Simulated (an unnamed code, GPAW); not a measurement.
# Optical spectrum of Au3SeI (model structure), level by level

Settings are changed, step by step, from a base run on Au3SeI (model structure). The cell was made here by substitution or stacking, whether or not such a phase is known. It was built so: All Ag replaced by Au and S replaced by Se in the Pm-3m structure of Ag3SI. The cell is first relaxed with the unnamed code.

Method: DFT, PBE, plane-wave PAW (GPAW data sets), scalar-relativistic, RPA, optical limit, in GPAW 26.7.0.

Report form: the programs' logs are mostly left out.

## 1. The starting structure

It takes space group Pm-3m (No. 221, cubic). The conventional cell has a = 4.812 Å, b = 4.812 Å, c = 4.812 Å, α = 90.00°, β = 90.00°, γ = 90.00°. Nearest to Au lie 2 Se at 2.41 Å and 4 I at 3.40 Å and 8 Au at 3.40 Å. Nearest to I lie 12 Au at 3.40 Å. Se has 6 Au at 2.41 Å nearest. All Ag replaced by Au and S replaced by Se in the Pm-3m structure of Ag3SI. Farther neighbours and most contacts between anions are not listed.

## 2. Relaxation

The structure was built or cut out here, so it is relaxed before any spectrum is computed.

This step: DFT, PBE, plane-wave PAW, default files, scalar-relativistic, relaxation (unnamed code).

Input file input.yaml:

```yaml
crystal:
  lattice:
    - [4.81222091, 0.0, 0.0]
    - [0.0, 4.81222091, 0.0]
    - [0.0, 0.0, 4.81222091]
  atoms:
    - { symbol: Au, position: [0.5, 0.0, 0.5] }
    - { symbol: Au, position: [0.0, 0.5, 0.5] }
    - { symbol: Au, position: [0.5, 0.5, 0.0] }
    - { symbol: I, position: [0.0, 0.0, 0.0] }
    - { symbol: Se, position: [0.5, 0.5, 0.5] }
kpoints:
  mp_grid: { grid: [5, 5, 5] }
scf:
  occupations: { method: fermi_dirac, width: 0.05 }
hamiltonian:
  xc: pbe
output:
  forces: true
  stress: true
relax:
  f_tol: 0.02
  max_steps: 50
  cell: {}
```

Run with:

```console
$ dft run input.yaml --threads 1 --pin off --max-ram 4096MiB --backend cpu --events-out ev --progress --plain --runs-dir out
```

Wall time 17 s (1 thread of Intel Xeon Platinum 8559C (Emerald Rapids), shared host); peak memory 0.48 GiB.

Step by step:

```csv
step,energy less that of the first step (eV),largest force component (eV/Å),pressure (GPa),volume (Å³)
1,0.0000,0.0000,14.22,111.44
2,-0.7439,0.0000,1.55,128.54
3,-0.7587,0.0000,0.46,131.00
4,-0.7600,0.0000,-0.01,132.17
5*,-0.7638,0.0000,-0.01,132.17
```

Relaxation steps marked * repeat the geometry before them on a plane-wave basis chosen anew for their cell, so energy and pressure can jump there.

Forces are held to the 48 operations that the run works with; a distortion that breaks them can't arise in this run.

```csv
"conventional cell, symmetrised",before,after,change
a (Å),4.812,5.094,+5.9 %
b (Å),4.812,5.094,+5.9 %
c (Å),4.812,5.094,+5.9 %
volume (Å³/atom),22.29,26.43,+18.6 %
```

Final coordinates:

```xyz
5
Lattice="5.0938 0.0000 0.0000 0.0000 5.0938 0.0000 0.0000 0.0000 5.0938" Properties=species:S:1:pos:R:3 pbc="T T T"
Au    2.5469    0.0000    2.5469
Au    0.0000    2.5469    2.5469
Au    2.5469    2.5469    0.0000
I     0.0000    0.0000    0.0000
Se    2.5469    2.5469    2.5469
```

The relaxation ends with a pressure of -0.01 GPa.

## 3. Ground state

The self-consistent density comes first; it also tells whether there is a gap, which decides the occupations and the need for a Drude term.

This step: DFT, PBE, plane-wave PAW (GPAW data sets), scalar-relativistic, ground state (GPAW 26.7.0).

Input file gs.py:

```python
from ase import Atoms
from ase.dft.bandgap import bandgap
from gpaw import GPAW, PW, FermiDirac

atoms = Atoms(['Au', 'Au', 'Au', 'I', 'Se'],
              cell=[[5.09378421, 0.00000000, 0.00000000],
                    [0.00000000, 5.09378421, 0.00000000],
                    [0.00000000, 0.00000000, 5.09378421]],
              scaled_positions=[[0.50000000, 1.00000000, 0.50000000],
                                [0.00000000, 0.50000000, 0.50000000],
                                [0.50000000, 0.50000000, 0.00000000],
                                [1.00000000, 1.00000000, 1.00000000],
                                [0.50000000, 0.50000000, 0.50000000]],
              pbc=[True, True, True])
atoms.calc = GPAW(mode=PW(500), xc='PBE', kpts={'size': (5, 5, 5), 'gamma': True},
                  occupations=FermiDirac(0.05), maxiter=150, txt='gs.txt')
print('energy (eV)', atoms.get_potential_energy())
print('Fermi level (eV)', atoms.calc.get_fermi_level())
print('valence electrons', atoms.calc.get_number_of_electrons())
print('gap (eV)', bandgap(atoms.calc, output=None)[0])
print('direct gap (eV)', bandgap(atoms.calc, direct=True, output=None)[0])
atoms.calc.write('gs.gpw')
```

Run with:

```console
$ OMP_NUM_THREADS=1 python gs.py
```

Read-outs, printed or worked out from the files:

| Property | Result |
| --- | --- |
| energy | -12.70 eV |
| Fermi energy | 4.942 eV |
| electrons | 46 |

There are states at the Fermi level within the smearing, so the occupations stay smeared and the carriers get a Drude term.

## 4. Bands for the response

At the fixed density, many empty bands are solved on the mesh of the response, since the spectrum sums over them.

This step: DFT, PBE, plane-wave PAW (GPAW data sets), scalar-relativistic, bands at fixed density (GPAW 26.7.0).

Input file nscf.py:

```python
from ase.dft.bandgap import bandgap
from gpaw import GPAW, FermiDirac

calc = GPAW('gs.gpw').fixed_density(kpts={'size': (6, 6, 6), 'gamma': True}, nbands=72, convergence={'bands': 66},
                                    occupations=FermiDirac(0.05), txt='nscf.txt')
print('gap (eV)', bandgap(calc, output=None)[0])
print('direct gap (eV)', bandgap(calc, direct=True, output=None)[0])
print('top band over the Fermi level (eV)', min(calc.get_eigenvalues(kpt=k)[65] for k in range(len(calc.get_ibz_k_points()))) - calc.get_fermi_level())
calc.write('full.gpw', mode='all')
```

Run with:

```console
$ OMP_NUM_THREADS=1 python nscf.py
```

## 5. Dielectric function, RPA

Local fields let the induced charge screen the field inside the cell, which as a rule lowers ε, most along directions where the density is uneven.

This step: DFT, PBE, plane-wave PAW (GPAW data sets), scalar-relativistic, RPA, optical limit (GPAW 26.7.0).

Input file df.py:

```python
from gpaw.response.df import DielectricFunction

df = DielectricFunction('full.gpw', frequencies={'type': 'nonlinear', 'domega0': 0.03, 'omega2': 8},
                        ecut=30,
                        eta=0.2,
                        nbands=66,
                        rate=0.05,
                        txt='df.txt')
for direction in ['x']:
    df.get_dielectric_function(xc='RPA', direction=direction, filename=f'df_{direction}.csv')
```

Run with:

```console
$ OMP_NUM_THREADS=1 python df.py
```

Sum at mesh points, not converged in k. The Im ε, E ∥ x by photon energy; read off at these points:

```csv
photon energy (eV),"Im ε, E ∥ x"
0.500,10.4
0.750,9.60
1.000,12.1
1.077,12.9
1.250,10.7
1.500,11.1
1.750,12.4
1.876,12.7
2.000,12.6
2.250,12.4
2.500,11.6
2.750,7.82
3.000,7.58
3.250,8.96
3.500,7.40
3.750,6.97
4.000,7.14
4.250,7.50
4.500,6.05
4.750,6.18
5.000,5.38
5.250,6.39
5.367,6.81
5.500,6.59
5.750,5.66
6.000,5.20
6.250,5.29
6.500,5.26
6.750,4.77
7.000,3.97
7.250,3.43
7.500,2.89
7.750,2.53
8.000,2.26
8.250,1.98
8.500,1.77
8.750,1.55
9.000,1.47
9.250,1.49
9.500,1.40
9.750,1.32
10.000,1.51
10.250,1.68
10.500,1.56
10.750,1.42
11.000,1.33
11.250,1.21
11.500,1.24
11.750,1.19
12.000,1.02
12.250,0.972
12.500,0.989
12.750,0.943
13.000,1.09
13.250,1.05
13.500,1.04
13.750,1.07
14.000,1.01
14.250,1.07
14.500,1.04
14.750,0.957
```

The most distinct maxima of the Im ε, E ∥ x lie at 1.08, 1.88, 3.22 and 5.37 eV, the highest at 1.08 eV.

## 6. Fewer bands

Transitions reach only as high as the empty bands summed, and the bands left out also lower the static response.

Edit df.py of step 5 so:

```diff
@@ -5,3 +5,3 @@
                         eta=0.2,
-                        nbands=66,
+                        nbands=37,
                         rate=0.05,
```

Run with:

```console
$ OMP_NUM_THREADS=1 python df.py
```

The runs together. The Im ε by photon energy; read off at these points:

```csv
photon energy (eV),base run,fewer bands
0.500,10.4,10.4
0.750,9.60,9.59
1.000,12.1,12.0
1.077,12.9,12.9
1.250,10.7,10.7
1.500,11.1,11.0
1.750,12.4,12.3
1.876,12.7,12.6
2.000,12.6,12.5
2.250,12.4,12.3
2.500,11.6,11.5
2.750,7.82,7.79
3.000,7.58,7.56
3.250,8.96,8.95
3.500,7.40,7.39
3.750,6.97,6.96
4.000,7.14,7.12
4.250,7.50,7.47
4.500,6.05,6.03
4.750,6.18,6.16
5.000,5.38,5.34
5.250,6.39,6.33
5.367,6.81,6.78
5.500,6.59,6.62
5.750,5.66,5.77
6.000,5.20,5.31
6.250,5.29,5.40
6.500,5.26,5.36
6.750,4.77,4.88
7.000,3.97,4.09
7.250,3.43,3.58
7.500,2.89,3.04
7.750,2.53,-
8.000,2.26,-
8.250,1.98,-
8.500,1.77,-
8.750,1.55,-
9.000,1.47,-
9.250,1.49,-
9.500,1.40,-
9.750,1.32,-
10.000,1.51,-
10.250,1.68,-
10.500,1.56,-
10.750,1.42,-
11.000,1.33,-
11.250,1.21,-
11.500,1.24,-
11.750,1.19,-
12.000,1.02,-
12.250,0.972,-
12.500,0.989,-
12.750,0.943,-
13.000,1.09,-
13.250,1.05,-
13.500,1.04,-
13.750,1.07,-
14.000,1.01,-
14.250,1.07,-
14.500,1.04,-
14.750,0.957,-
```

The most distinct maxima of the Im ε (base run) lie at 1.08, 1.88, 3.22 and 5.37 eV, the highest at 1.08 eV.

## 7. ALDA kernel

The adiabatic LDA kernel adds short-range exchange and correlation to the response; in crystals it binds no excitons.

This step: DFT, PBE, plane-wave PAW (GPAW data sets), scalar-relativistic, linear-response TDDFT with the ALDA kernel, optical limit (GPAW 26.7.0).

Input file df.py:

```python
from gpaw.response.df import DielectricFunction

df = DielectricFunction('full.gpw', frequencies={'type': 'nonlinear', 'domega0': 0.03, 'omega2': 8},
                        ecut=30,
                        eta=0.2,
                        nbands=66,
                        rate=0.05,
                        txt='df.txt')
for direction in ['x']:
    df.get_dielectric_function(xc='ALDA', direction=direction, filename=f'df_{direction}.csv')
```

Run with:

```console
$ OMP_NUM_THREADS=1 python df.py
```

The Im ε has structure finer than the step of the table below, so its rows give means over 0.5 eV, whole bins alone (the curve runs from 0.305 to 15.0 eV). Peaks (eV: height): base run 1.08: 12.9, 1.88: 12.7, 3.22: 8.97, 5.37: 6.81; ALDA kernel 1.08: 13.0, 1.88: 12.7, 3.22: 9.10, 5.37: 7.12.

The runs together. Im ε against photon energy; means over each step:

```csv
photon energy (eV),base run,ALDA kernel
1.0,11.3,11.3
1.5,11.2,11.2
2.0,12.5,12.5
2.5,10.9,10.9
3.0,7.92,7.99
3.5,7.66,7.75
4.0,7.25,7.33
4.5,6.41,6.56
5.0,5.74,5.96
5.5,6.40,6.67
6.0,5.30,5.47
6.5,5.20,5.30
7.0,4.01,4.07
7.5,2.91,2.99
8.0,2.27,2.33
8.5,1.76,1.81
9.0,1.49,1.55
9.5,1.41,1.47
10.0,1.51,1.61
10.5,1.56,1.66
11.0,1.32,1.40
11.5,1.23,1.30
12.0,1.04,1.08
12.5,0.973,1.02
13.0,1.04,1.10
13.5,1.05,1.12
14.0,1.04,1.09
14.5,1.03,1.07
```

## 8. A changed input

In this try the input is made faulty on purpose, to show what that does.

This step: DFT, PBE, plane-wave PAW (GPAW data sets), scalar-relativistic, linear-response TDDFT with the alda2 kernel, optical limit (GPAW 26.7.0).

Edit df.py of step 7 so:

```diff
@@ -9,2 +9,2 @@
 for direction in ['x']:
-    df.get_dielectric_function(xc='ALDA', direction=direction, filename=f'df_{direction}.csv')
+    df.get_dielectric_function(xc='ALDA2', direction=direction, filename=f'df_{direction}.csv')
```

Run with:

```console
$ OMP_NUM_THREADS=1 python df.py
```

The run ended with an error.

The fault put into the input: a kernel that the program lacks.

The cure is a kernel that the program knows, such as RPA or ALDA.

## 9. Local-field cutoff, 20 eV

Local fields come from the short-wavelength part of the response; the cutoff sets how many plane waves describe it.

This step: DFT, PBE, plane-wave PAW (GPAW data sets), scalar-relativistic, RPA, optical limit (GPAW 26.7.0).

Input file df.py:

```python
from gpaw.response.df import DielectricFunction

df = DielectricFunction('full.gpw', frequencies={'type': 'nonlinear', 'domega0': 0.03, 'omega2': 8},
                        ecut=20,
                        eta=0.2,
                        nbands=66,
                        rate=0.05,
                        txt='df.txt')
for direction in ['x']:
    df.get_dielectric_function(xc='RPA', direction=direction, filename=f'df_{direction}.csv')
```

Run with:

```console
$ OMP_NUM_THREADS=1 python df.py
```

The local-field cutoff is low, so local fields may not be converged.

The Im ε has structure finer than the step of the table below, so its rows give means over 0.5 eV, whole bins alone (the curve runs from 0.305 to 15.0 eV). Peaks (eV: height): base run 1.08: 12.9, 1.88: 12.7, 3.22: 8.97, 5.37: 6.81; local-field cutoff, 20 eV 1.08: 12.9, 1.84: 12.7, 3.22: 9.06, 5.37: 7.10.

The runs together. Table of Im ε by photon energy; means over each step:

```csv
photon energy (eV),base run,"local-field cutoff, 20 eV"
1.0,11.3,11.3
1.5,11.2,11.2
2.0,12.5,12.5
2.5,10.9,10.7
3.0,7.92,7.94
3.5,7.66,7.71
4.0,7.25,7.27
4.5,6.41,6.51
5.0,5.74,5.92
5.5,6.40,6.65
6.0,5.30,5.46
6.5,5.20,5.26
7.0,4.01,4.04
7.5,2.91,3.03
8.0,2.27,2.35
8.5,1.76,1.82
9.0,1.49,1.54
9.5,1.41,1.45
10.0,1.51,1.57
10.5,1.56,1.63
11.0,1.32,1.38
11.5,1.23,1.29
12.0,1.04,1.08
12.5,0.973,1.02
13.0,1.04,1.09
13.5,1.05,1.08
14.0,1.04,1.08
14.5,1.03,1.08
```

## 10. Results

The carriers' damping of 0.05 eV is typed, not computed; it shapes the response at the lowest energies. Spin-orbit coupling is left out although heavy atoms are present. The cell grew by 19 % in the relaxation, which can come from the guessed start or, where layers or molecules are weakly bound, from the missing dispersion term; a larger cell lowers ε. In this version of GPAW the matrix elements of the optical limit are incomplete, which can lower ε − 1 by up to a tenth where first-row anions or d states rule, and shift it by more in d metals. GPAW's carrier term has the form −ωp²/(ω + i·rate)², which damps like twice the rate and fails at low energy, so the curves leave the lowest energies out. In the base run the sum runs over mesh points 0.21 Å⁻¹ apart with no interpolation, so peaks are partly noise of the mesh, and the Drude plasma energy, a sum over the Fermi surface, isn't converged.

[Machine, clock and banner lines and Python warnings are left out of the logs.]

[Logs are printed without paths, hosts, clocks, repeated set-up lines and the standing remarks that a program may print on its own settings, such as how far it seeks lower states.]

[Hosts, paths, dates, database ids (printed as entryN), source tags and the programs' standing remarks are cut or masked in the printed files.]
